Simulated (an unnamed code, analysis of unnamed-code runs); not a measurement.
# H_O in SiO2 (P3_121): configuration coordinates (+1/0), part 2 of 2

How strongly does a change of charge at H_O couple to the lattice of SiO2 (P3_121)? We take a cell of 72 host atoms with 1 O taken out and 1 H put in, with the states relaxed beforehand.

unnamed code; plane-wave PAW DFT, r2SCAN; two charge states of a defect supercell on the line between their minima, with what follows for optical transitions and capture.

So far. Step 3 (The two energy curves): On a common scale the upper curve is charge +1 with an electron at the conduction bottom, so its minimum is set 2.48 eV (gap less level) over that of charge 0. Step 4 (The curves put together): ΔQ = 5.184 amu½ Å, ΔR = 1.291 Å, so the mode's mass is 16.1 amu. Point groups read at 0.1 Å tolerance: 1 (lower state), 1 (upper state).

## Step 4: The curves put together (continued)

Move from the lower to the upper state's minimum by atom:

| atom | x (Å) | y (Å) | z (Å) | size |
| --- | --- | --- | --- | --- |
| O31 | 0.326 | -0.258 | -0.295 | 0.510 |
| H18 | 0.342 | -0.299 | -0.051 | 0.457 |
| O6 | -0.219 | 0.292 | -0.026 | 0.366 |
| O7 | -0.188 | 0.188 | 0.205 | 0.336 |
| O17 | 0.200 | -0.158 | -0.150 | 0.296 |
| O43 | -0.236 | 0.014 | 0.139 | 0.274 |
| O5 | -0.206 | 0.057 | 0.147 | 0.259 |
| O32 | 0.188 | -0.090 | -0.117 | 0.239 |
| O42 | -0.204 | 0.078 | -0.059 | 0.226 |
| Si28 | 0.174 | -0.130 | -0.033 | 0.220 |
| O36 | 0.072 | -0.171 | 0.107 | 0.214 |
| Si38 | -0.167 | 0.093 | 0.037 | 0.195 |

## Step 5: Vertical changes of charge, corrected

In an optical transition the ions can't follow, so only the electrons screen the change of charge; place-levels corrects the end points with that in mind.

File cc1.vertical.yaml:

```yaml
host:
  run: host.point.run
states: [qp1.point.run, q0_M1.point.run]
geometry_from:
  qp1.point.run: qp1.relax_smeared.run
  q0_M1.point.run: q0_M1.relax_smeared.run
  host.point.run: host.relax.run
  cc1.qp1.l1.run: qp1.relax_smeared.run
  cc1.q0_M1.l0.run: q0_M1.relax_smeared.run
chemical_potentials:
  O:
    energy: -565.983079
    dataset: "<sha256 of the dataset>"
  H:
    energy: -15.945667
    dataset: "<sha256 of the dataset>"
epsilon: [2.48, 2.48, 2.52]
static_epsilon: [4.62, 4.62, 4.84]
vertical:
  - { from: cc1.qp1.l1.run, to: cc1.q0_M1.l1.run, alignment: { sites: { defect_position: [0.293448, 0.428007, 0.558907] } } }
  - { from: cc1.q0_M1.l0.run, to: cc1.qp1.l0.run, alignment: { sites: { defect_position: [0.293448, 0.428007, 0.558907] } } }
```

Launch:

```sh
$ dft place-levels cc1.vertical.yaml -- --threads 4 --pin off --max-ram 14131MiB
```

What it wrote:

```text
[...]
(+1/0) 4.118 eV above the valence edge, 2.481 eV under the conduction edge
formation energy of charge +1: +3.003 eV with the Fermi level at the valence edge
formation energy of charge 0: +7.121 eV with the Fermi level at the valence edge
vertical +1 to 0: -0.817 eV against the conduction edge, +5.782 eV against the valence edge
  from vertical[0].from (cc1.qp1.l1.run) to vertical[0].to (cc1.q0_M1.l1.run): correction +0.027 eV (with +0.000 eV of the moments' energy among images, +0.003 omitted), at epsilon [2.48, 2.48, 2.52], the first's at [4.62, 4.62, 4.84]; [...]
  one-particle level at charge +1: +4.487 eV over the valence edge, correction -0.755 eV
  of that level: its mesh has one k-point along a cell vector, or a list of points, so that it can be tenths of an eV off: output.eigenstates.nscf_kmesh removes part of the error, and two divisions an axis in kpoints.mp_grid remove most of it
  one-particle level at charge 0: +7.169 eV over the valence edge, correction +0.809 eV
[...]
charge 0: +0.000 eV for its dipole among its images, +0.000 omitted
  of states[0] (qp1.point.run): how wide its charge is, is not read beside other atoms or cores, and a band state would take no correction. [...]
  of states[1] (q0_M1.point.run): its only k-point is the zone centre, where a defect's energies can be off by tenths of an eV or more: see "From the zone centre to a mesh" in the quickstart; [...]
  of vertical[0].from (cc1.qp1.l1.run): its only k-point is the zone centre, where a defect's energies can be off by tenths of an eV or more: see "From the zone centre to a mesh" in the quickstart; [...]
  of vertical[0].to (cc1.q0_M1.l1.run): its only k-point is the zone centre, where a defect's energies can be off by tenths of an eV or more: see "From the zone centre to a mesh" in the quickstart; stability_check_not_made
  of vertical[1].from (cc1.q0_M1.l0.run): its only k-point is the zone centre, where a defect's energies can be off by tenths of an eV or more: see "From the zone centre to a mesh" in the quickstart; [...]
  of vertical[1].to (cc1.qp1.l0.run): its only k-point is the zone centre, where a defect's energies can be off by tenths of an eV or more: see "From the zone centre to a mesh" in the quickstart
```

Elapsed: 0.37 s, on 4 threads of Arm Neoverse V1, shared host.

Vertical changes of charge, corrected (eV). The first two columns give the cost with the electron taken from or given to that edge; the vertical level is the first column, with its sign turned where an electron leaves. One-particle levels count from the valence top, with their correction in brackets; a star marks one that the program finds not clear of the host's bands.

| charges | cost, electron at the valence top | cost, electron at the conduction bottom | correction | one-particle level, first charge | second charge |
| --- | --- | --- | --- | --- | --- |
| +1 to 0 | 5.78 | -0.82 | 0.03 | 4.49 (-0.75) | 7.17 (+0.81) * |
| 0 to +1 | -2.25 | 4.35 | 0.71 | 3.73 (+0.06) | 1.04 (-1.49) |

## Step 6: Summary of results

```yaml
level_plus_1_over_0_above_the_valence_top: 4.12 eV
delta_q: 5.18 amu½ Å
relaxation_energy_of_charge_plus_1: 1.50 eV
relaxation_energy_of_charge_0: 1.30 eV
effective_phonon_of_charge_0: 21 meV
huang_rhys_factor_of_charge_0: 62.3
vertical_level_plus_1_to_0: 5.78 eV above the valence top
vertical_level_0_to_plus_1: 2.25 eV above the valence top
```

What this shows: A change of charge +1/0 moves the atoms by ΔQ = 5.18 amu½ Å and the cell's lattice takes up 1.50 eV (charge +1) and 1.30 eV (charge 0). From the lower to the upper state's minimum the largest moves are 0.37 to 0.51 Å, by 2 O and 1 H atoms, 0.4 to 2.9 Å from the defect's centre. One parabola misses the points of the lower curve by much, through anharmonicity or a point on another state, so phonon energy and S are rough. From the cell's curves alone, an electron falling from the conduction bottom emits at 1.18 eV, and lifting it back takes 3.98 eV. For 0 to +1, the corrected one-particle levels (3.73 and 1.04 eV) miss the vertical level from total energies (2.25 eV) by up to 1.48 eV; r2SCAN's curvature in the occupation and the error of the finite-size corrections both go into that miss. With the corrections the emission is 0.82 eV, not 1.18: the difference comes from what the ions beyond the cell would take up later and the corrections and alignments at the two structures. Ions beyond the cell can't answer the change of charge, so relaxation energies and S on the line, which come from uncorrected cell energies, are too small in ionic hosts, in small cells by a factor that can pass two. The runs told in this session's steps took 7.1 min of wall time together, on 4 threads. What this leaves open: sampling at the zone centre alone can move energies of charged and open-shell states by tenths of an eV or more in cells of this size; r2SCAN makes the gap too small and tends to spread out bound carriers.

[Logs are printed without paths, hosts, clocks, repeated set-up lines and the standing remarks that a program may print on its own settings, such as how far it seeks lower states.]

[Hosts, paths, dates, database ids (printed as entryN), source tags and the programs' standing remarks are cut or masked in the printed files.]

[For some hosts the program warned that the k-mesh of the response run may be too coarse for force constants and the static dielectric constant; such warnings are not shown here.]
